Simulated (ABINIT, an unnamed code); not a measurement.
# NaHO (P2_1/m): G0W0 with ABINIT, start to end, part 3 of 3

How does a plane-wave GW calculation on NaHO (P2_1/m) run from the first input to the gap?

ABINIT 10.8.3; LDA and many-body steps on it, plane waves. Known limits of the many-body steps: not at the basis limit; coarse k mesh.

So far. Step 4 (Empty states on the mesh, 4×4×2 mesh, 207 bands): On this mesh the gap is 2.933 eV. Step 5 (Screening, 4×4×2 mesh, 199 bands, screening to 217.7 eV): Local fields lower ε∞ by 10 %. On a Γ-centred mesh this coarse the value itself is usually too large, while a short band sum pulls it down.

## 6. Self-energy, 4×4×2 mesh, 199 bands, screening to 217.7 eV

The self-energy is evaluated for the states that the input lists, and the levels follow from it, in one-shot runs by the linearised quasiparticle equation.

This step: G0W0 on LDA, plane waves, norm-conserving pseudopotentials.

run.abi

```
acell 3*1.0 Angstrom
rprim 
  3.377892849400 0.000000000000 0.000000000000
  0.000000000000 3.372063600000 0.000000000000
  -1.555168605400 0.000000000000 5.386956247000
ntypat 3
znucl 11 1 8
natom 6
typat 1 1 2 2 3 3
xred 
  0.667027160000 0.250000000000 0.818371550000
  0.332972840000 0.750000000000 0.181628450000
  0.959471820000 0.250000000000 0.419055050000
  0.040528180000 0.750000000000 0.580944950000
  0.146226840000 0.750000000000 0.759474810000
  0.853773160000 0.250000000000 0.240525190000
pp_dirpath "pseudos"
pseudos "Na.upf, H.upf, O.upf"
ecut 38
ngkpt 4 4 2
nshiftk 1
shiftk 0 0 0
kptopt 1
chksymbreak 0
istwfk *1
occopt 1
irdwfk 1
optdriver 4
nband 199
gwcalctyp 0
ecutsigx 38
symsigma 1
nkptgw 1
kptgw 
  0.0000000000 0.0000000000 0.0000000000
bdgw 
  15 18
ecuteps 8
irdscr 1
ppmodel 1
indata_prefix "in"
outdata_prefix "out"
tmpdata_prefix "tmp"
```

The run is started by

```
$ OMP_NUM_THREADS=1 mpirun -n 4 abinit run.abi > log
```

Numbers of over 12 decimals in the logs are rounded to 6 here.

Output:

```text
.Version 10.8.3 of ABINIT. v10.8.2 released Aug 2026.

 Symmetries : space group P2_1/m (# 11); Bravais mP (primitive monocl.)
[... echo of the input left out ...]
== DATASET  1 ==================================================================
-   mpi_nproc: 4, omp_nthreads: 1 (-1 if OMP is not activated)

--- !DatasetInfo
iteration_state: {dtset: 1, }
dimensions: {natom: 6, nkpt: 18, mband: 199, nsppol: 1, nspinor: 1, nspden: 1, mpw: 4656, }
cutoff_energies: {ecut:  38.0, pawecutdg:  -1.0, }
electrons: {nelect:   3.20000000E+01, charge:   0.00000000E+00, occopt:   1.00000000E+00, tsmear:   1.00000000E-02, }

 SIGMA: Calculation of the GW corrections

 Based on a program developped by R.W. Godby, V. Olevano, G. Onida, and L. Reining.
 Incorporated in ABINIT by V. Olevano, G.-M. Rignanese, and M. Torrent.
.Using double precision arithmetic ; gwpc =  8

[... cell and pseudopotentials left out ...]
--------------------------------------------------------------------------------

 ==== K-mesh for the wavefunctions ====
 Number of points in the irreducible wedge :    18
[... list of points left out ...]
 Together with  4 symmetry operations and time-reversal symmetry
 yields    32 points in the full Brillouin Zone.

 ==== Q-mesh for screening function ====
 Number of points in the irreducible wedge :    18
[... list of points left out ...]
 Together with  4 symmetry operations and time-reversal symmetry
 yields    32 points in the full Brillouin Zone.

 vcoul_init : cutoff-mode = AUXILIARY_FUNCTION
 q-points for optical limit:   1
     1)      0.000010    0.000020    0.000030
 setmesh: FFT mesh size selected  =    36x   36x   60
          total number of points  =        77760

 Number of electrons calculated from density =   32.0000; Expected =   32.0000
 average of density, n =  0.077280
 r_s =    1.4564
 omega_plasma =   26.8157 [eV]

 === KS Band Gaps ===
  >>>> For spin  1
   Minimum direct gap =   2.9329 [eV], located at k-point      :   0.0000  0.0000  0.0000
   Fundamental gap    =   2.9329 [eV], Top of valence bands at :   0.0000  0.0000  0.0000
                                       Bottom of conduction at :   0.0000  0.0000  0.0000
 SIGMA fundamental parameters:
 PLASMON POLE MODEL  1
 number of plane-waves for SigmaX                 4635
 number of plane-waves for SigmaC and W            431
 number of plane-waves for wavefunctions          4635
 number of bands                                   199
 number of independent spin polarizations            1
 number of spinorial components                      1
 number of k-points in IBZ                          18
 number of q-points in IBZ                          18
 number of symmetry operations                       4
 number of k-points in BZ                           32
 number of q-points in BZ                           32
 number of frequencies for dSigma/dE                 9
 frequency step for dSigma/dE [eV]                0.25
 number of omega for Sigma on real axis              0
 max omega for Sigma on real axis  [eV]           0.00
 zcut for avoiding poles [eV]                     0.10

 EPSILON^-1 parameters (SCR file):
 dimension of the eps^-1 matrix on file            431
 dimension of the eps^-1 matrix used               431
 number of plane-waves for wavefunctions          4635
 number of bands                                   199
 number of q-points in IBZ                          18
 number of frequencies                               2
 number of real frequencies                          1
 number of imag frequencies                          1

 matrix elements of self-energy operator (all in [eV])

 Perturbative Calculation

--- !SelfEnergy_ee
iteration_state: {dtset: 1, }
kpoint     : [   0.000,    0.000,    0.000, ]
spin       : 1
KS_gap     :    2.933
QP_gap     :    5.966
Delta_QP_KS:    3.033
data: !SigmaeeData |
     Band     E0 <VxcDFT>   SigX SigC(E0)      Z dSigC/dE  Sig(E)    E-E0       E
       15  -0.566 -18.933 -24.972   3.930   0.788  -0.269 -20.595  -1.662  -2.228
       16  -0.356 -19.230 -25.098   3.867   0.788  -0.269 -20.807  -1.576  -1.932
       17   2.577 -10.275  -5.723  -2.868   0.865  -0.156  -8.818   1.457   4.034
       18   8.167  -9.751  -4.415  -3.337   0.870  -0.149  -8.011   1.740   9.907

== END DATASET(S) ==============================================================
================================================================================

 -outvars: echo values of variables after computation  --------
           etotal      0.0000000000E+00
            nband         199
             nkpt          18
          spgroup          11
 [... the other variables as echoed above ...]

 Calculation completed.
```

Numbers from this step:

* G0W0 gap on the points computed: 5.966 eV
* starting gap on the mesh: 2.933 eV
* k of the valence top: 0, 0, 0
* k of the conduction bottom: 0, 0, 0
* Z at the valence top: 0.788
* Z at the conduction bottom: 0.865
* least direct G0W0 gap on the computed points: 5.966 eV

The gap on the mesh goes from 2.93 eV to 5.97 eV, a correction of +3.03 eV.

Limits: finite bands, cutoff and mesh; coarse k mesh. v1 is the top filled band, c1 the lowest empty one. Levels before and after the correction, in eV, zero at the valence-band top of each column:

|  | conduction bottom | valence top |
| --- | --- | --- |
| Kohn-Sham | 2.93 | 0.00 |
| G0W0 | 5.97 | 0.00 |

|  | level | energy (eV) |
| --- | --- | --- |
| Kohn-Sham | Γ v2 | -0.211 |
| Kohn-Sham | Γ v1 | 0.000 |
| Kohn-Sham | Γ c1 | 2.933 |
| Kohn-Sham | Γ c2 | 8.523 |
| G0W0 | Γ v2 | -0.296 |
| G0W0 | Γ v1 | 0.000 |
| G0W0 | Γ c1 | 5.966 |
| G0W0 | Γ c2 | 11.839 |

## 8. Results

```yaml
lda_gap: 2.93 eV, direct
g0w0_gap_on_the_mesh: 5.97 eV
gw_settings: 4×4×2 mesh, 199 bands, screening to 217.7 eV, Godby-Needs plasmon pole
known_limits: not at the basis limit; coarse k mesh
```

What this shows: G0W0 moves the gap on the mesh from 2.93 eV to 5.97 eV (+3.03 eV), with Z of 0.79 and 0.86 at the edges. Local fields lower the RPA ε∞ on this mesh from 2.65 to 2.40; a Γ-centred mesh this coarse tends to raise both, most where the direct gap is narrow, while a short band sum lowers them. Only 1 of the mesh's irreducible points was corrected, so a valley elsewhere could overtake. Bands and cutoff are finite, so the gap is not at the basis limit. The miss can reach some tenths of an eV and take either sign; the mesh is an error of its own. In the G0W0 run levels were corrected at 1 k point alone, so a gap called «on the mesh» is the least over those, and an edge elsewhere would be missed. The 4×4×2 mesh is coarse for this cell, which bears on the long-range parts of exchange and screening.

[Paths, hosts, dates, memory and timing lines, banners, echoed tables and standing remarks are left out of the program output.]

[Logs are printed without paths, hosts, clocks, repeated set-up lines and the standing remarks that a program may print on its own settings, such as how far it seeks lower states.]

[Runs of the session that timed out or met a known fault of the program may be left out.]

[Hosts, paths, dates, database ids (printed as entryN), source tags and the programs' standing remarks are cut or masked in the printed files.]

[G0W0 gaps are taken among the corrected bands and points alone; a level outside them can change the order at an edge.]

[Where the unnamed code stands beside ABINIT at settings called matched, ABINIT's density can come from a denser mesh and the files from another edition; pairs whose starting gaps differed by over 0.03 eV were left out, so agreement reads better than it is.]
